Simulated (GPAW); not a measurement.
**BaTe: plasmons and their dispersion**

Wanted: the plasmon energy of BaTe and how it moves with q. The cell comes from an older database entry, whose edges can differ from later determinations, mostly by under a per cent.

Calculated with GPAW 26.7.0; DFT, LDA, plane-wave PAW (GPAW data sets), scalar-relativistic, RPA, finite momentum transfer.

Most raw output is cut from this account.

The database entry behind the starting cell differs from later determinations by our own check (about 2.5 % short), so it need not match the best structure at ambient conditions.

## 1. Starting point

It takes space group Fm-3m (No. 225, cubic). Conventional cell: a = 6.820 Å, b = 6.820 Å, c = 6.820 Å, α = 90.00°, β = 90.00°, γ = 90.00°. Ba has 6 Te at 3.41 Å nearest. Nearest to Te lie 6 Ba at 3.41 Å. Farther neighbours and most contacts between anions are not listed.

## 2. Ground state

First the ground state: is it a metal or has it a gap?

This step: DFT, LDA, plane-wave PAW (GPAW data sets), scalar-relativistic, ground state (GPAW 26.7.0).

Contents of gs.py:

```python
from ase import Atoms
from ase.dft.bandgap import bandgap
from gpaw import GPAW, PW, FermiDirac

atoms = Atoms(['Ba', 'Te'],
              cell=[[0.000000000000, 3.410000000000, 3.410000000000],
                    [3.410000000000, 0.000000000000, 3.410000000000],
                    [3.410000000000, 3.410000000000, 0.000000000000]],
              scaled_positions=[[0.000000000000, 0.000000000000, 0.000000000000],
                                [0.500000000000, 0.500000000000, 0.500000000000]],
              pbc=[True, True, True])
atoms.calc = GPAW(mode=PW(500), xc='LDA', kpts={'size': (6, 6, 6), 'gamma': True},
                  occupations=FermiDirac(0.05), maxiter=150, txt='gs.txt')
print('energy (eV)', atoms.get_potential_energy())
print('Fermi level (eV)', atoms.calc.get_fermi_level())
print('valence electrons', atoms.calc.get_number_of_electrons())
print('gap (eV)', bandgap(atoms.calc, output=None)[0])
print('direct gap (eV)', bandgap(atoms.calc, direct=True, output=None)[0])
atoms.calc.write('gs.gpw')
```

Run with:

```bash
$ OMP_NUM_THREADS=1 python gs.py
```

Run time: 4.4 s. Hardware: 1 thread of Arm Neoverse V2, shared host; peak memory 0.14 GiB.

This step gave:

| Item | Value |
| --- | --- |
| energy | -9.664 eV |
| Fermi energy | 5.977 eV |
| gap on the k-mesh | 1.900 eV |
| direct gap on the mesh | 2.541 eV |
| electrons | 16 |

There is a gap, 1.90 eV on this mesh (points off the mesh can give less).

## 3. Bands for the response

The response needs many more empty bands than the density does.

This step: DFT, LDA, plane-wave PAW (GPAW data sets), scalar-relativistic, bands at fixed density (GPAW 26.7.0).

Contents of nscf.py:

```python
from ase.dft.bandgap import bandgap
from gpaw import GPAW, FermiDirac

calc = GPAW('gs.gpw').fixed_density(kpts={'size': (16, 16, 16), 'gamma': True}, nbands=53, convergence={'bands': 47},
                                    occupations=FermiDirac(0.001), txt='nscf.txt')
print('gap (eV)', bandgap(calc, output=None)[0])
print('direct gap (eV)', bandgap(calc, direct=True, output=None)[0])
print('top band over the Fermi level (eV)', min(calc.get_eigenvalues(kpt=k)[46] for k in range(len(calc.get_ibz_k_points()))) - calc.get_fermi_level())
calc.write('full.gpw', mode='all')
```

Run with:

```bash
$ OMP_NUM_THREADS=1 python nscf.py
```

Wall time 5.3 min (1 thread); peak memory 0.46 GiB.

This step gave:

```
gap on the k-mesh      : 1.241 eV
direct gap on the mesh : 1.615 eV
```

## 4. Loss at finite momentum

The inverse dielectric function at finite momentum is what electrons and inelastic X-rays measure.

This step: DFT, LDA, plane-wave PAW (GPAW data sets), scalar-relativistic, RPA, finite momentum transfer (GPAW 26.7.0).

Contents of eels.py:

```python
import numpy as np
from gpaw.response.df import DielectricFunction

df = DielectricFunction('full.gpw', frequencies={'type': 'nonlinear', 'domega0': 0.03, 'omega2': 8},
                        ecut=50,
                        eta=0.1,
                        nbands=47,
                        txt='df.txt')
for i, q_c in enumerate([[0.0000000000, 0.0000000000, 0.0625000000], [0.0000000000, 0.0000000000, 0.1250000000], [0.0000000000, 0.0000000000, 0.1875000000], [0.0000000000, 0.0000000000, 0.3750000000], [0.0000000000, 0.0000000000, 0.5000000000]]):
    df.get_eels_spectrum(xc='RPA', q_c=np.array(q_c), filename=f'eels_{i}.csv')
```

Run with:

```bash
$ OMP_NUM_THREADS=1 python eels.py
```

Wall time 4.6 min (1 thread); peak memory 0.36 GiB.

Numbers from this step:

* centre of weight of the strongest loss peak in the window: 11.24 eV

The loss function −Im 1/ε(q,E) has structure finer than the step of the table below, so its rows give means over 1 eV, whole bins alone (the curve runs from 0 to 26.6 eV). Peaks (eV: height): q = 0.10 Å⁻¹ 9.1: 0.866, 11.2: 1.78, 19.6: 1.67, 22.6: 1.46; q = 0.20 Å⁻¹ 11.3: 1.70, 19.6: 1.62, 22.6: 1.45; q = 0.30 Å⁻¹ 11.3: 1.69, 19.6: 1.54, 22.6: 1.43; q = 0.60 Å⁻¹ 11.1: 1.15, 19.3: 1.24, 22.6: 1.27, 24.5: 1.05; q = 0.80 Å⁻¹ 10.8: 0.765, 19.2: 1.15, 22.6: 1.10.

The momentum lies along (0.58, 0.58, -0.58); shown as far as the bands summed reach, 27 eV. Table of loss function −Im 1/ε(q,E) by energy loss; means over each step:

| energy loss (eV) | q = 0.10 Å⁻¹ | q = 0.20 Å⁻¹ | q = 0.30 Å⁻¹ | q = 0.60 Å⁻¹ | q = 0.80 Å⁻¹ |
| --- | --- | --- | --- | --- | --- |
| 1 | 0.00262 | 0.00220 | 0.00183 | 0.00120 | 0.00101 |
| 2 | 0.0313 | 0.0255 | 0.0176 | 0.00363 | 0.00274 |
| 3 | 0.0590 | 0.0568 | 0.0539 | 0.0266 | 0.0151 |
| 4 | 0.0841 | 0.0789 | 0.0715 | 0.0679 | 0.0550 |
| 5 | 0.110 | 0.109 | 0.106 | 0.0884 | 0.100 |
| 6 | 0.144 | 0.144 | 0.143 | 0.138 | 0.133 |
| 7 | 0.174 | 0.177 | 0.182 | 0.201 | 0.197 |
| 8 | 0.322 | 0.325 | 0.326 | 0.296 | 0.240 |
| 9 | 0.676 | 0.642 | 0.599 | 0.395 | 0.290 |
| 10 | 0.740 | 0.709 | 0.684 | 0.650 | 0.566 |
| 11 | 1.38 | 1.37 | 1.32 | 0.976 | 0.692 |
| 12 | 0.953 | 0.923 | 0.865 | 0.639 | 0.490 |
| 13 | 0.667 | 0.685 | 0.700 | 0.667 | 0.562 |
| 14 | 0.724 | 0.698 | 0.671 | 0.602 | 0.536 |
| 15 | 0.660 | 0.666 | 0.676 | 0.708 | 0.685 |
| 16 | 0.768 | 0.773 | 0.779 | 0.804 | 0.813 |
| 17 | 0.705 | 0.717 | 0.736 | 0.823 | 0.843 |
| 18 | 0.588 | 0.604 | 0.626 | 0.752 | 0.839 |
| 19 | 1.07 | 1.09 | 1.11 | 1.07 | 1.00 |
| 20 | 1.22 | 1.18 | 1.12 | 0.929 | 0.814 |
| 21 | 0.837 | 0.831 | 0.820 | 0.757 | 0.723 |
| 22 | 1.03 | 1.04 | 1.04 | 0.951 | 0.870 |
| 23 | 1.17 | 1.17 | 1.15 | 1.08 | 1.00 |
| 24 | 0.977 | 0.965 | 0.954 | 0.956 | 0.942 |
| 25 | 0.906 | 0.898 | 0.894 | 0.889 | 0.881 |
| 26 | 0.722 | 0.728 | 0.734 | 0.760 | 0.777 |

## 5. What came out

```yaml
centre_of_weight_of_the_strongest_loss_peak_in_the_window: 11.2 eV
```

What this shows: At q = 0.10 Å⁻¹ the loss function has distinct maxima near 11.2 eV, 19.6 eV, 22.6 eV and 24.5 eV. Loss at finite momentum: the centre of weight of the main loss peak, taken over the points above half height, moves from 11.2 eV at q = 0.10 Å⁻¹ to 11.2 eV at 0.30 Å⁻¹. Heights and fine structure depend on the k-mesh and the broadening typed. Spin-orbit coupling is left out although heavy atoms are present. The window ends at 27 eV, and stronger loss can lie above it. Excitons are missing, and the LDA gap shifts the onset of loss.

[Machine, clock and banner lines and Python warnings are left out of the logs.]

[Logs are printed without paths, hosts, clocks, repeated set-up lines and the standing remarks that a program may print on its own settings, such as how far it seeks lower states.]

[Hosts, paths, dates, database ids (printed as entryN), source tags and the programs' standing remarks are cut or masked in the printed files.]
